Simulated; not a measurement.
# V_La in LiLaO2 (P2_1/c), charge −1

One charge state (−1) of a vacancy in LiLaO2 (P2_1/c), run in a cell of 64 host atoms with 1 La taken out.

Main program and level: unnamed code; plane-wave PAW DFT, PBEsol and r2SCAN; relaxation and single points of a defect supercell at fixed charge in a uniform background.

This is a report of a sequence of runs, with most program output left out.

## Step 1: Starting point

The cell holds 63 atoms: 16 Li, 15 La and 32 O. Cell: a = 10.981 Å, b = 9.563 Å, c = 10.981 Å, α = 111.2°, β = 111.8°, γ = 111.1°. It derives from LiLaO2 (space group P2_1/c). Nearest the centre at fractional (0.313, 0.498, 0.614): O60 at 2.41 Å, O48 at 2.45 Å, O45 at 2.46 Å, O33 at 2.48 Å, O56 at 2.50 Å, O39 at 2.53 Å, O40 at 2.54 Å, Li7 at 2.75 Å. The cell carries charge −1.

Screening for the image-charge correction: ε∞ = (4.50, 4.58, 4.51), ε0 = principal values (19.87, 20.07, 24.42), from a response run on this crystal (DFPT, PBEsol) at that run's own cell.

The cell's shortest repeat is 9.6 Å.

## Step 2: Geometry, PBEsol

Each atom starts 0.05 Å or so off its site in a random direction. Forces are taken at one point at (¼, ¼, ¼). The cell holds 1 electron more than the neutral one, with a uniform background that keeps it neutral on the whole.

A first try with fixed occupations did not converge (80 cycles in all, 43 s). This run has a Fermi–Dirac width of 0.01 eV.

File qm1.relax_smeared/input.yaml:

```yaml
crystal:
  lattice:
    - [-7.10172383, 6.15869257, 5.67639954]
    - [4.55785073, -6.15869257, 5.72242795]
    - [7.10172383, 6.15869257, -5.67639954]
  atoms:
    - { symbol: Li, position: [0.33570452, 0.3238903, 0.34722589] }
    - { symbol: Li, position: [0.33570452, 0.8238903, 0.84722589] }
    - { symbol: Li, position: [0.83570452, 0.3238903, 0.84722589] }
    - { symbol: Li, position: [0.83570452, 0.8238903, 0.34722589] }
    - { symbol: Li, position: [0.02333559, 0.4261097, 0.26181421] }
    - { symbol: Li, position: [0.02333559, 0.9261097, 0.76181421] }
    - { symbol: Li, position: [0.52333559, 0.4261097, 0.76181421] }
    - { symbol: Li, position: [0.52333559, 0.9261097, 0.26181421] }
[... 52 atom lines left out ...]
    - { symbol: O, position: [0.21369119, 0.43499896, 0.35171625] }
    - { symbol: O, position: [0.21369119, 0.93499896, 0.85171625] }
    - { symbol: O, position: [0.71369119, 0.43499896, 0.85171625] }
    - { symbol: O, position: [0.71369119, 0.93499896, 0.35171625] }
  supercell: [1, 1, 1]
  defects: [{ vacancy: 16 }]
total_charge: -1
basis:
  ecutwfc: 420
  xc_grid: 2
hamiltonian:
  xc: pbesol
kpoints:
  mp_grid: { grid: [1, 1, 1], shift: [0.25, 0.25, 0.25] }
scf:
  occupations: { method: fermi_dirac, width: 0.01 }
  max_iter: 80
output:
  forces: true
  charged_corrections:
    epsilon: [4.5, 4.58, 4.51]
    static_epsilon: [[20.94, 0.0, 1.74], [0.0, 19.87, 0.0], [1.74, 0.0, 23.55]]
relax:
  f_tol: 0.02
  max_steps: 80
  random_displacement: { amplitude: 0.05, seed: 2572 }
checkpoint:
  write: "../qm1.relax_smeared.run"
  compress: false
  write_wavefunctions: true
  write_every: 100000
```

On the command line:

```sh
dft run input.yaml --threads 4 --pin off --max-ram 14131MiB --backend cpu --events-out ev --progress --plain --runs-dir out
```

It took 3.5 min on 4 threads of Arm Neoverse V1, shared host; peak memory 1.6 GiB.

Relaxation path:

```tsv
step	energy less that of the first step (eV)	largest force component (eV/Å)
1	0.0000	1.5543
2	-2.0560	0.8475
3	-2.7144	0.4018
4	-2.9244	0.2295
5	-2.9883	0.3041
6	-3.0507	0.1488
7	-3.0859	0.0597
8	-3.0990	0.0539
9	-3.1112	0.0846
10	-3.1153	0.0704
11	-3.1315	0.0526
12	-3.1300	0.0821
13	-3.1394	0.0414
14	-3.1392	0.0399
15	-3.1414	0.0129
```

Relaxation steps 12, 14 were tried and not accepted.

The atoms that moved most (Å, from the sites as typed, ahead of the random displacement, the mean shift of all atoms taken out):

```tsv
atom	dx	dy	dz	length
Li7	0.359	-0.964	0.014	1.029
Li12	-0.142	-0.083	-0.645	0.666
Li5	-0.190	0.022	-0.499	0.534
Li4	0.123	0.072	0.429	0.452
O48	-0.093	0.037	-0.384	0.397
Li1	0.293	-0.080	-0.227	0.380
O33	0.235	-0.137	-0.071	0.281
O62	-0.106	0.174	0.135	0.244
```

The largest force component ends at 0.0129 eV/Å, within the tolerance of 0.02 eV/Å. The energy fell by 3.14 eV, counted from the randomly displaced start.

Neighbours of the ideal centre at the end:

```tsv
atom	distance (Å)
Li7	1.725
O56	2.591
O60	2.627
Li1	2.636
O45	2.643
O39	2.676
O40	2.685
O33	2.765
```

## Step 3: Single point

The relaxed structure is kept and the sampling changed to a 2×2×2 shifted mesh. This run also reports how far each state near the gap is spread.

The sampling is now a 2×2×2 shifted mesh.

File qm1.point/input.yaml:

```yaml
crystal:
  checkpoint: "../qm1.relax_smeared.run"
  host: checkpoint
total_charge: -1
basis:
  ecutwfc: 420
  xc_grid: 2
hamiltonian:
  xc: pbesol
kpoints:
  mp_grid: { grid: [2, 2, 2], shift: [0.5, 0.5, 0.5] }
scf:
  occupations: { method: fermi_dirac, width: 0.01 }
  max_iter: 80
output:
  forces: true
  eigenvalues: true
  charged_corrections:
    epsilon: [4.5, 4.58, 4.51]
    static_epsilon: [[20.94, 0.0, 1.74], [0.0, 19.87, 0.0], [1.74, 0.0, 23.55]]
    defect_position: [0.313469, 0.497877, 0.614032]
  eigenstates: { localisation: true }
  populations: true
  band_densities: [{ bands: [v1, v1] }, { bands: [c1, c1] }]
  write_density: true
  write_potential: true
  volumetric_format: npy
checkpoint:
  read: "../qm1.relax_smeared.run"
  write: "../qm1.point.run"
  compress: false
  write_wavefunctions: false
  write_every: 100000
```

Run time: 94 s. Hardware: 4 threads; peak memory 4.1 GiB.

Under PBEsol at a 2×2×2 shifted mesh the largest force component on this structure is 0.06 eV/Å.

From eigenstates.tsv, first k-point; energies on the run's zero. The participation number counts the atoms that a state is spread over, of 63; bands count from 0.

```tsv
spin	band	energy (eV)	occupation	participation	largest share on	share
both	197	7.678	2.00	31.4	O38	0.07
both	198	7.744	2.00	27.9	O48	0.10
both	199	7.769	2.00	30.8	O62	0.08
both	200	7.798	2.00	25.3	O60	0.10
both	201	7.823	2.00	23.3	O60	0.11
both	202	7.886	1.35	28.5	O45	0.09
both	203	7.929	0.05	30.0	O61	0.07
both	204	12.112	0.00	36.5	La17	0.06
both	205	12.164	0.00	33.3	La24	0.06
both	206	12.231	0.00	33.2	La26	0.07
both	207	12.279	0.00	30.5	La30	0.08
```

Löwdin populations of the atoms near the centre, and their excess over far atoms of the same element, which can also hold differences between inequivalent host sites (the log counts sites from 0):

```tsv
atom	distance from the centre (Å)	electrons	excess
Li7	1.72	2.237	-0.024
O56	2.59	6.850	0.173
O60	2.63	6.736	0.060
Li1	2.64	2.258	-0.004
O45	2.64	6.687	0.011
O39	2.68	6.700	0.024
O40	2.68	6.672	-0.004
O33	2.77	6.692	0.016
```

Valence density in the ac plane at fractional y = 0.498, through the centre, with atoms of Li and La and O within 0.45 Å of it. It is the smooth field of the valence electrons, not physical close to the nuclei.

Ten even steps from '0' (0.0 e/Å³) to '9' (4.2 e/Å³), each cell a mean:
```
0000012210000000000000001100000
0000233321013320000000134310000
0002333321149830000000277300000
0002333310257410000000243100000
0001232100111000000000010000000
0000110000000043000000000000000
0001000000000273000000000000000
0133100000000000000000122100000
1364100000000000000001365200000
1231000000000000000001463100000
0000000000000000000001210000000
0000000000000000000000100000000
0000000000000000000012221000000
0000000110000000000133332001110
0000002431000000001333331015741
0000014520000000001333320137830
0000012100000000001222100023210
0000000000000000000000000000000
0000000000000000000110000111000
0000000011000000014531002333100
0000001353100000139831023333200
0000002552000000134310133333100
0000001210000000011000133321000
0000000000000000000000011100000
```
Columns run along a (11.0 Å), rows up along c (11.0 Å). Atoms in or near the plane, at fractional coordinates: Li at (0.45, 0.71), La at (0.82, 0.11), La at (0.19, 0.88), La at (0.69, 0.39), O at (0.63, 0.16), O at (0.38, 0.85), O at (0.87, 0.33), O at (0.78, 0.65), O at (0.74, 0.86).

Electrostatic potential energy in the ac plane at fractional y = 0.498, through the centre, with atoms of Li and La and O within 0.45 Å of it. With pseudopotentials it is smooth inside the atoms' cores, unlike the true potential.

Ten even steps from '_' (-32 eV) to '@' (14 eV), each cell a mean:
```
@@@@@@%%##++==--++##%%@@@@@@@@@@@@@@@@@@@@@@@@%%%%%%@@@@@@@@@@
@@@@%%##--______..**%%%%**++%%@@@@@@@@@@@@@@@@**==**@@@@@@@@@@
@@@@##==__--==__..##%%==__..**@@@@@@@@@@@@@@##::..**@@@@@@@@@@
@@%%**::__....__++%%%%--..==%%@@@@@@@@@@@@@@##++**@@@@@@@@@@@@
@@%%##==....::++%%@@@@%%%%@@%%##%%@@@@@@@@@@@@@@@@@@@@@@@@@@@@
%%%%%%########%%@@@@@@@@@@##====##@@@@@@@@@@@@@@@@@@@@@@@@%%%%
%%@@@@@@@@@@@@@@@@@@@@@@%%==--==##@@@@@@@@@@@@@@@@@@@@%%##**##
@@%%**++%%@@@@@@@@@@@@@@%%##**%%@@@@@@@@@@@@@@%%%%@@@@%%****%%
@@++::==@@@@@@@@@@@@@@@@@@@@@@@@@@@@@@@@@@@@**::--%%@@@@%%%%@@
@@##**%%@@@@@@@@@@@@@@@@@@@@@@@@%%%%%%@@@@%%--::**@@@@@@@@@@@@
@@@@@@@@@@@@@@@@@@@@@@@@@@@@@@%%%%##%%@@@@@@%%%%@@@@@@@@@@@@@@
@@@@@@@@@@@@@@@@@@@@@@@@@@@@@@@@%%%%@@@@%%%%####%%%%@@@@@@@@@@
@@@@@@@@@@@@@@@@@@@@@@@@@@@@@@@@@@@@%%%%**--::--**%%@@@@@@@@@@
@@@@@@@@@@@@@@@@@@@@@@@@@@@@@@@@@@@@##==________==##@@@@%%%%@@
@@@@@@@@@@@@##==**@@@@@@@@@@@@@@@@%%++__..**..__++%%%%==::==@@
@@@@@@@@@@%%++==##@@@@@@@@@@@@@@@@%%==____..__--##%%**....**@@
@@@@@@@@@@@@%%%%@@@@@@@@@@@@@@@@@@%%**--::::++##@@@@%%**##@@@@
@@@@@@@@@@@@@@@@@@@@@@@@@@%%%%%%%%%%%%####%%%%@@@@@@%%%%%%@@@@
@@@@@@@@@@@@@@@@@@@@@@@@%%##**%%@@@@@@%%@@@@@@%%%%**++**##%%@@
@@@@@@@@@@@@@@@@%%@@@@@@%%**##%%@@%%++==**@@%%##--..__..==##@@
@@@@@@@@@@@@@@++--**@@@@%%%%%%@@@@++....**@@##--__--::__--##@@
@@@@@@@@@@@@##----%%@@@@@@@@@@@@@@**==**%%%%++__..==....++%%@@
@@@@@@@@@@@@@@%%%%@@@@@@@@@@@@@@@@@@@@@@@@%%++..____..++%%@@@@
@@@@@@@@@@%%%%%%%%%%@@@@@@@@@@@@@@@@@@@@@@%%##**++++##%%@@@@@@
```
Columns run along a (11.0 Å; values clipped at the 3rd and 97th percentile), rows up along c (11.0 Å). Atoms in or near the plane, at fractional coordinates: Li at (0.45, 0.71), La at (0.82, 0.11), La at (0.19, 0.88), La at (0.69, 0.39), O at (0.63, 0.16), O at (0.38, 0.85), O at (0.87, 0.33), O at (0.78, 0.65), O at (0.74, 0.86).

## Step 4: Single point on the relaxed structure, r2SCAN

r2SCAN on the same structure is run to see how far the result rests on the functional, though not on the errors that semilocal functionals share; the sampling changes too, to one point at (¼, ¼, ¼), so differences hold both changes. This run also reports how far each state near the gap is spread.

The sampling is now one point at (¼, ¼, ¼).

qm1.r2scan/input.yaml, as its differences from qm1.point/input.yaml of step 3:

```diff
@@ -5,8 +5,8 @@
 basis:
-  ecutwfc: 420
+  ecutwfc: 500
   xc_grid: 2
 hamiltonian:
-  xc: pbesol
+  xc: r2scan
 kpoints:
-  mp_grid: { grid: [2, 2, 2], shift: [0.5, 0.5, 0.5] }
+  mp_grid: { grid: [1, 1, 1], shift: [0.25, 0.25, 0.25] }
 scf:
@@ -27,5 +27,5 @@
   volumetric_format: npy
+  elf: true
 checkpoint:
-  read: "../qm1.relax_smeared.run"
-  write: "../qm1.point.run"
+  write: "../qm1.r2scan.run"
   compress: false
```

It took 48 s on 4 threads; peak memory 2.1 GiB.

Under r2SCAN at one point at (¼, ¼, ¼) the largest force component on this structure is 0.19 eV/Å, so it isn't at rest in these settings.

ELF in the ac plane at fractional y = 0.498, through the centre, with atoms of Li and La and O within 0.45 Å of it. It is the smooth field of the valence electrons, not physical close to the nuclei.

Values, 13 rows by 16 columns, each cell a mean:
```
0.07 0.13 0.57 0.68 0.68 0.23 0.64 0.58 0.19 0.03 0.07 0.33 0.56 0.57 0.21 0.04
0.07 0.52 0.52 0.34 0.60 0.58 0.76 0.76 0.26 0.03 0.29 0.76 0.80 0.64 0.11 0.07
0.05 0.43 0.69 0.62 0.23 0.64 0.63 0.30 0.06 0.03 0.18 0.49 0.41 0.15 0.03 0.04
0.18 0.43 0.38 0.12 0.05 0.18 0.13 0.65 0.11 0.04 0.04 0.14 0.32 0.28 0.04 0.06
0.71 0.81 0.70 0.21 0.01 0.01 0.02 0.08 0.12 0.06 0.21 0.70 0.79 0.59 0.04 0.17
0.57 0.62 0.33 0.04 0.01 0.01 0.06 0.17 0.05 0.03 0.39 0.72 0.64 0.32 0.05 0.23
0.08 0.06 0.04 0.16 0.29 0.17 0.04 0.05 0.04 0.05 0.30 0.49 0.43 0.09 0.17 0.15
0.25 0.04 0.35 0.70 0.74 0.41 0.05 0.17 0.14 0.37 0.64 0.42 0.73 0.34 0.74 0.69
0.15 0.07 0.61 0.80 0.66 0.20 0.05 0.09 0.07 0.57 0.63 0.65 0.38 0.67 0.78 0.68
0.04 0.05 0.29 0.33 0.14 0.07 0.03 0.04 0.05 0.21 0.40 0.22 0.10 0.36 0.34 0.12
0.05 0.03 0.06 0.32 0.59 0.47 0.05 0.06 0.31 0.71 0.75 0.31 0.53 0.68 0.70 0.14
0.11 0.05 0.34 0.76 0.80 0.57 0.06 0.12 0.63 0.79 0.63 0.45 0.59 0.29 0.70 0.12
0.05 0.04 0.27 0.44 0.35 0.13 0.08 0.08 0.21 0.39 0.16 0.45 0.66 0.55 0.21 0.05
```
Columns run along a (11.0 Å), rows up along c (11.0 Å). Atoms in or near the plane, at fractional coordinates: Li at (0.45, 0.71), La at (0.82, 0.11), La at (0.19, 0.88), La at (0.69, 0.39), O at (0.63, 0.16), O at (0.38, 0.85), O at (0.87, 0.33), O at (0.78, 0.65), O at (0.74, 0.86).

From the caveats of place-levels on the PBEsol run of this state at a 2×2×2 shifted mesh, each cut to its opening words:

- charge −1: it parts from the run at its places by a charge that spreads by about 3.2 Å along one vector (1.3 Å or more is wide), by its potential at epsilon [4.5, 4.58, [...]
- charge −1: its displacements don't fall off away from the defect: farther atoms stand 0.046 Å off the host's places

## Step 5: What came out

| Quantity | Value |
| --- | --- |
| charge | −1 |
| total moment | none, the run has no spin polarisation |
| energy gained in the first finished relaxation of this state as set up | 3.14 eV, from the randomly displaced start |
| largest displacement from the ideal sites (PBEsol) | 1.03 Å |
| atoms nearest to the centre (PBEsol) | Li 1.72, O 2.59, O 2.63, Li 2.64, O 2.64, O 2.68, O 2.68 Å |
| states at the filling edge (PBEsol, 2×2×2 shifted mesh) | filled in part |
| states at the filling edge (r2SCAN, one point at (¼, ¼, ¼)) | filled in part |

What this shows: At charge −1 the cell relaxes by 3.14 eV from its start (a figure that depends in part on that start) in its first finished relaxation; after the last one (PBEsol) atoms stand up to 1.03 Å from the ideal sites. place-levels (PBEsol) holds charge −1 at 2 μB (lowest) and 0 μB (0.01 eV over the lowest), and puts (0/−1) at 0.00 eV (with band filling) and (−1/−2) at 0.08 eV above the valence top, with a gap of 3.74 eV. The energy fell by 3.141 eV from the randomly displaced start; against the sites as typed, Li7 ends farthest off, by 1.03 Å, once the mean shift is taken out. Under PBEsol at a 2×2×2 shifted mesh, some levels at the filling edge are filled in part, under a smearing of 0.01 eV. Under r2SCAN at one point at (¼, ¼, ¼), some levels at the filling edge are filled in part, under a smearing of 0.01 eV. Fixed occupations did not converge here, and a width of 0.01 eV did. Limits (PBEsol results): PBEsol makes the gap too small and tends to spread out bound carriers; spin–orbit coupling, which can matter with heavy atoms, is left out.

[Logs are printed without paths, hosts, clocks, repeated set-up lines and the standing remarks that a program may print on its own settings, such as how far it seeks lower states.]

[Hosts, paths, dates, database ids (printed as entryN), source tags and the programs' standing remarks are cut or masked in the printed files.]

[A defect's name tells the site on which it was built; relaxed atoms can leave that site.]

[For some hosts the program warned that the k-mesh of the response run may be too coarse for force constants and the static dielectric constant; such warnings are not shown here.]
